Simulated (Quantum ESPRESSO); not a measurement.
# AgBr (Fm-3m): functionals and potentials for phonons, part 4 of 4

Aim: how far do the phonons of AgBr (Fm-3m) hang on the functional and the potentials?

Quantum ESPRESSO 7.5; DFT LDA, scalar-relativistic, plane waves, PseudoDojo norm-conserving pseudopotentials.

So far, highest optical zone-centre mode (no LO-TO term) (cm⁻¹): step 6 (modes with the sum rule) 96.8; step 11 (PBE PseudoDojo norm-conserving, cell volume +14.4 %, cutoff 82 …) 68.2.

The database entry behind the starting cell differs from later determinations by our own check (about 0.6 % short of the room-temperature cell), so it need not match the best structure at ambient conditions.

**15. Self-consistent run for the response, PBEsol, PseudoDojo NC**

Level of this step: DFT PBEsol, scalar-relativistic, plane waves, PseudoDojo norm-conserving pseudopotentials (Quantum ESPRESSO).

Input file scf.in:

```
&CONTROL
  calculation = 'scf'
  prefix      = 'x'
  outdir      = './tmp'
  pseudo_dir  = './pseudo'
  tprnfor     = .true.
  tstress     = .true.
/
&SYSTEM
  ibrav       = 0
  nat         = 2
  ntyp        = 2
  ecutwfc     = 82.0
  occupations = 'fixed'
  nbnd        = 15
/
&ELECTRONS
  conv_thr         = 1.0d-12
  mixing_beta      = 0.7
  electron_maxstep = 100
/
ATOMIC_SPECIES
 Ag    107.8682  Ag.upf
 Br     79.9040  Br.upf
CELL_PARAMETERS angstrom
     0.000000000    2.836912416    2.836912416
     2.836912416    0.000000000    2.836912416
     2.836912416    2.836912416    0.000000000
ATOMIC_POSITIONS crystal
 Ag     0.000000000   0.000000000   0.000000000
 Br     0.500000000   0.500000000   0.500000000
K_POINTS automatic
 10 10 10 0 0 0
```

Command:

```
OMP_NUM_THREADS=1 mpirun -n 4 pw.x -nk 4 -in scf.in > scf.out
```

The log of the run:

```text
[banners, grids, parts of the stress and lines that vanish by symmetry left out]
[banner, memory and clock lines left out]
Program PWSCF v.7.5

[...]
kinetic-energy cutoff     =      82.0000  Ry
     charge density cutoff     =     328.0000  Ry
     scf convergence threshold =      1.0E-12
[...]
Exchange-correlation= PBESOL
                           (   1   4  10   8   0   0   0)
[...]
48 Sym. Ops., with inversion, found
[...]
number of k points=    47
[...]
End of self-consistent calculation
[...]
highest occupied, lowest unoccupied level (ev):     8.7203    9.2189
!    total energy              =    -341.26721845 Ry
[...]
convergence has been achieved in  11 iterations
[...]
atom    1 type  1   force =     0.00000000    0.00000000   -0.00000000
     atom    2 type  2   force =     0.00000000    0.00000000    0.00000000
     Total force =     0.000000     Total SCF correction =     0.000000
[...]
total   stress  (Ry/bohr**3)                   (kbar)     P=       -0.66
[...]
XML data file, charge density, pseudopotentials, collected wavefunctions
```

Elapsed: 23 s, on 4 MPI ranks of Intel Xeon at 2.70GHz, shared host; 89 s of CPU time.

Numbers from this step:

| Item | Value |
| --- | --- |
| pressure | -0.066 GPa |

**16. Linear response at Γ, PBEsol, PseudoDojo NC**

It starts from a fresh copy of the ground state of step 15.

Input file ph.in:

```
phonons
&INPUTPH
  prefix = 'x'
  outdir = './tmp'
  fildyn = 'g.dyn'
  tr2_ph = 1.0d-18
  epsil  = .true.
/
0.000000000000 0.000000000000 0.000000000000
```

Command:

```
OMP_NUM_THREADS=1 mpirun -n 4 ph.x -nk 4 -in ph.in > ph.out
```

The log of the run:

```text
[banners, grids, parts of the stress and lines that vanish by symmetry left out]
[banner, memory and clock lines left out]
Program PHONON v.7.5

[...]
Exchange-correlation= PBESOL
                           (   1   4  10   8   0   0   0)
[...]
kinetic-energy cut-off    =      82.0000  Ry
     charge density cut-off    =     328.0000  Ry
     convergence threshold     =      1.0E-18
[...]
Exchange-correlation= PBESOL
                           (   1   4  10   8   0   0   0)
[...]
q = (   0.0000000   0.0000000   0.0000000 )
     49 Sym.Ops. (with q -> -q+G )
     G cutoff =  477.5663  (  30923 G-vectors)     FFT grid: ( 45, 45, 45)
     number of k points=    47
[...]
Mode symmetry, O_h (m-3m)  point group:
[...]
Dielectric constant
[...]
End of electric fields calculation
          Dielectric constant in cartesian axis
          (       6.546888788       0.000000000      -0.000000000 )
[...]
Ey  (        0.00000        1.51077       -0.00000 )
      Ez  (       -0.00000       -0.00000        1.51077 )
           atom    2  Br    Mean Z*:       -1.51259
      Ex  (       -1.51259       -0.00000       -0.00000 )
      Ey  (       -0.00000       -1.51259        0.00000 )
      Ez  (       -0.00000       -0.00000       -1.51259 )
          Effective charges Sum: Mean:       -0.00182
[...]
Effective charges (d Force / dE) in cartesian axis with asr applied:
           atom    1  Ag    Mean Z*:        1.51168
[...]
atom    2  Br    Mean Z*:       -1.51168
[...]
q = (    0.000000000   0.000000000   0.000000000 )
[...]
freq (    1) =      -0.541792 [THz] =     -18.072229 [cm-1]
     freq (    2) =      -0.541792 [THz] =     -18.072229 [cm-1]
     freq (    3) =      -0.541792 [THz] =     -18.072229 [cm-1]
     freq (    4) =       2.579302 [THz] =      86.036243 [cm-1]
     freq (    5) =       2.579302 [THz] =      86.036243 [cm-1]
     freq (    6) =       2.579302 [THz] =      86.036243 [cm-1]
[...]
Mode symmetry, O_h (m-3m)  point group:
     freq (   1-   3) =        -18.1  [cm-1]   --> T_1u G_15  G_4- I
     freq (   4-   6) =         86.0  [cm-1]   --> T_1u G_15  G_4- I
```

Elapsed: 8.6 min, on 4 MPI ranks; 34 min of CPU time.

Numbers from this step:

```
miss of the charge sum rule                                       : 0.001820 e
largest acoustic frequency at the zone centre before the sum rule : -18.07 cm⁻¹
highest optical zone-centre mode (no LO-TO term)                  : 86.04 cm⁻¹
lowest optical zone-centre mode                                   : 86.04 cm⁻¹
mean high-frequency dielectric constant                           : 6.547
largest Born charge in size (third of the trace)                  : 1.513 e
```

Born charge (rows field, columns displacement), before the sum rule (e), principal values of the symmetric part by kind of site:

| atom | atoms with these values | low | middle | high | mean |
| --- | --- | --- | --- | --- | --- |
| Ag1 | 1 | 1.51 | 1.51 | 1.51 | 1.51 |
| Br2 | 1 | -1.51 | -1.51 | -1.51 | -1.51 |

In full for Ag1:

```
1.51 0.00 0.00
0.00 1.51 0.00
0.00 0.00 1.51
```

The acoustic modes at Γ come out as far as 18.1 cm⁻¹ from zero, where they should vanish, a sizeable error of basis and grid or of the response kernel of this functional; the Born charges miss their sum rule by 0.0018 e, which is good.

**17. Modes with the sum rule, PBEsol, PseudoDojo NC**

Input file dynmat.in:

```
&INPUT
  fildyn = 'g.dyn'
  asr    = 'simple'
  fileig = 'dynmat.eig'
  lperm  = .true.
/
```

Command:

```
dynmat.x -in dynmat.in > dynmat.out
```

The log of the run:

```text
[banners, grids, parts of the stress and lines that vanish by symmetry left out]
[banner, memory and clock lines left out]
Program DYNMAT v.7.5

     Reading Dynamical Matrix from file g.dyn
     ...Force constants read
     ...epsilon and Z* read
     A direction for q was not specified:TO-LO splitting will be absent

     Polarizability (A^3 units)
     multiply by 0.351005 for Clausius-Mossotti correction
        20.156140    0.000000   -0.000000
         0.000000   20.156140    0.000000
[...]
IR activities are in (D/A)^2/amu units

# mode   [cm-1]    [THz]      IR
    1     -0.00   -0.0000    0.0000
    2      0.00    0.0000    0.0000
    3      0.00    0.0000    0.0000
    4     87.34    2.6183    1.1486
    5     87.34    2.6183    1.1486
    6     87.34    2.6183    1.1486

Electronic dielectric permittivity tensor (relative, adimensional)
[...]
... with zone-center polar mode contributions
[...]
0.000000   13.580017    0.000000
         0.000000    0.000000   13.580017
```

The job ended after 0.7 s (1 thread).

Numbers from this step:

```
highest optical zone-centre mode (no LO-TO term) : 87.34 cm⁻¹
lowest optical zone-centre mode                  : 87.34 cm⁻¹
mean static dielectric constant                  : 13.58
```

Unit eigenvectors of the mass-weighted matrix after the sum rule; no LO-TO term. The modes at Γ (shares of kinetic energy by element, %):

| mode | frequency (cm⁻¹) | symmetry | Ag % | Br % |
| --- | --- | --- | --- | --- |
| 1 | 0.0 | acoustic | 57 | 43 |
| 2 | 0.0 | acoustic | 57 | 43 |
| 3 | 0.0 | acoustic | 57 | 43 |
| 4 | 87.3 | T1u | 43 | 57 |
| 5 | 87.3 | T1u | 43 | 57 |
| 6 | 87.3 | T1u | 43 | 57 |

With PBEsol and PseudoDojo NC the highest optical mode lies at 87 cm⁻¹, -9.8 % from the first level, in a cell 4.9 % larger.

**18. Check by a frozen phonon, PBEsol, PseudoDojo NC**

The atoms are moved along one mode, by 0.015 Å at most in any Cartesian component, and the restoring forces give its frequency without the response code: a check of the response kernel of this functional.

Input file frozen.in:

```
&CONTROL
  calculation = 'scf'
  prefix      = 'x'
  outdir      = './tmp'
  pseudo_dir  = './pseudo'
  tprnfor     = .true.
/
&SYSTEM
  ibrav       = 0
  nat         = 2
  ntyp        = 2
  ecutwfc     = 82.0
  occupations = 'fixed'
  nbnd        = 15
/
&ELECTRONS
  conv_thr         = 1.0d-11
  mixing_beta      = 0.7
  electron_maxstep = 100
/
ATOMIC_SPECIES
 Ag    107.8682  Ag.upf
 Br     79.9040  Br.upf
CELL_PARAMETERS angstrom
     0.000000000    2.836912416    2.836912416
     2.836912416    0.000000000    2.836912416
     2.836912416    2.836912416    0.000000000
ATOMIC_POSITIONS crystal
 Ag    -0.001958341  -0.001958341   0.001958341
 Br     0.502643719   0.502643719   0.497356281
K_POINTS automatic
 10 10 10 0 0 0
```

Command:

```
OMP_NUM_THREADS=1 mpirun -n 4 pw.x -nk 4 -in frozen.in > frozen.out
```

The log of the run:

```text
[banners, grids, parts of the stress and lines that vanish by symmetry left out]
[banner, memory and clock lines left out]
Program PWSCF v.7.5

[...]
kinetic-energy cutoff     =      82.0000  Ry
     charge density cutoff     =     328.0000  Ry
     scf convergence threshold =      1.0E-11
[...]
Exchange-correlation= PBESOL
                           (   1   4  10   8   0   0   0)
[...]
8 Sym. Ops. (no inversion) found
[...]
number of k points=   102
[...]
End of self-consistent calculation
[...]
highest occupied, lowest unoccupied level (ev):     8.7195    9.2192
!    total energy              =    -341.26718610 Ry
[...]
convergence has been achieved in   9 iterations
[...]
atom    1 type  1   force =    -0.00000000    0.00000000    0.00131474
     atom    2 type  2   force =     0.00000000   -0.00000000   -0.00131474
     Total force =     0.001859     Total SCF correction =     0.000000

     XML data file, charge density, pseudopotentials, collected wavefunctions
```

Wall time 24 s (4 MPI ranks).

Numbers from this step:

* gap on the k-mesh: 0.4997 eV
* frequency from the forces: 87.6 cm⁻¹
* frequency from linear response: 87.3 cm⁻¹

The forces give 87.6 cm⁻¹ against 87.3 cm⁻¹ from linear response after the sum rule and 86.0 cm⁻¹ before it.

**19. Modes along a direction of q (0 0 1)**

Input file dynmat.in:

```
&INPUT
  fildyn = 'g.dyn'
  asr    = 'simple'
  fileig = 'dynmat.eig'
  q(1)   = 0.0
  q(2)   = 0.0
  q(3)   = 1.0
/
```

Command:

```
dynmat.x -in dynmat.in > dynmat.out
```

The log of the run:

```text
[banner, memory and clock lines left out]
Program DYNMAT v.7.5

     Reading Dynamical Matrix from file g.dyn
     ...Force constants read
     ...epsilon and Z* read

     Polarizability (A^3 units)
     multiply by 0.351005 for Clausius-Mossotti correction
        20.156140    0.000000   -0.000000
         0.000000   20.156140    0.000000
        -0.000000    0.000000   20.156140

     IR activities are in (D/A)^2/amu units

# mode   [cm-1]    [THz]      IR
    1     -0.00   -0.0000    0.0000
    2     -0.00   -0.0000    0.0000
    3      0.00    0.0000    0.0000
    4     87.34    2.6183    1.1486
    5     87.34    2.6183    1.1486
    6    125.79    3.7710    1.1486
```

Wall time 0.65 s (1 thread).

Numbers from this step:

* highest mode moved by the LO-TO term: 125.8 cm⁻¹

Zone-centre frequencies as printed; negative means imaginary. Modes:

| mode | frequency (cm⁻¹) |
| --- | --- |
| 1 | 0 |
| 2 | 0 |
| 3 | 0 |
| 4 | 87.34 |
| 5 | 87.34 |
| 6 | 125.8 |

The field moves one mode, from 87 to 126 cm⁻¹; the others stay.

**20. The ladder**

Simple sum rule. Levels:

| functional | potentials | ecutwfc (Ry) | k mesh | volume (Å³/atom) | pressure (GPa) | gap (eV) | optical mode 1 (cm⁻¹) | optical mode 2 (cm⁻¹) | optical mode 3 (cm⁻¹) | mean ε∞ | CPU time (s) |
| --- | --- | --- | --- | --- | --- | --- | --- | --- | --- | --- | --- |
| LDA | PseudoDojo norm-conserving | 86 | 10x10x10 | 21.76 | -0.01 | 0.38 | 96.85 | 96.85 | 96.85 | 6.945 | 3157 |
| PBE | PseudoDojo norm-conserving | 82 | 10x10x10 | 24.89 | -0.06 | 0.688 | 68.15 | 68.15 | 68.15 | 5.924 | 2929 |
| PBEsol | PseudoDojo norm-conserving | 82 | 10x10x10 | 22.83 | -0.07 | 0.499 | 87.34 | 87.34 | 87.34 | 6.547 | 2152 |

**21. What came out**

| Item | Value |
| --- | --- |
| space group after relaxation | Fm-3m |
| volume per atom | 21.8 Å³ |
| gap on the k-mesh | 0.380 eV |
| highest optical zone-centre mode (no LO-TO term) | 96.8 cm⁻¹ |
| highest mode moved by the LO-TO term (probably not converged in the k mesh) | 132.2 cm⁻¹ |
| mean high-frequency dielectric constant (probably not converged in the k mesh) | 6.94 |
| largest Born charge in size (third of the trace) (probably not converged in the k mesh) | 1.51 e |
| mean static dielectric constant (probably not converged in the k mesh) | 12.9 |
| imaginary optical modes at the zone centre, first level (no q mesh in this session) | none |
| highest listed optical mode, LDA with PseudoDojo NC | 96.85 cm⁻¹ |
| highest listed optical mode, PBE with PseudoDojo NC | 68.15 cm⁻¹ |
| highest listed optical mode, PBEsol with PseudoDojo NC | 87.34 cm⁻¹ |

**Reading.** Counted from their means, the levels span 13.5 % in volume and 34.1 % in the highest listed mode. Levels with a larger cell give a softer mode. ε∞ runs from 5.924 to 6.945 over the levels. At the LDA level the optical modes of AgBr (Fm-3m) at the zone centre (no LO-TO term) lie at 97 cm⁻¹. Along the directions run, the highest mode that the macroscopic field moves lies at 132 cm⁻¹. Lattice motion raises the mean dielectric constant from 6.945 to 12.94. ε∞, the Born charges and what follows from them are probably not converged in the k mesh. The Lyddane-Sachs-Teller relation holds: (ωLO/ωTO)² is 1.86 and ε₀/ε∞ is 1.86. These are harmonic frequencies at zero temperature: anharmonic shifts and linewidths and thermal expansion are left out.

[Host names and launcher messages were left out of these logs when they were recorded.]

[Logs are printed without paths, hosts, clocks, repeated set-up lines and the standing remarks that a program may print on its own settings, such as how far it seeks lower states.]

[Hosts, paths, dates, database ids (printed as entryN), source tags and the programs' standing remarks are cut or masked in the printed files.]
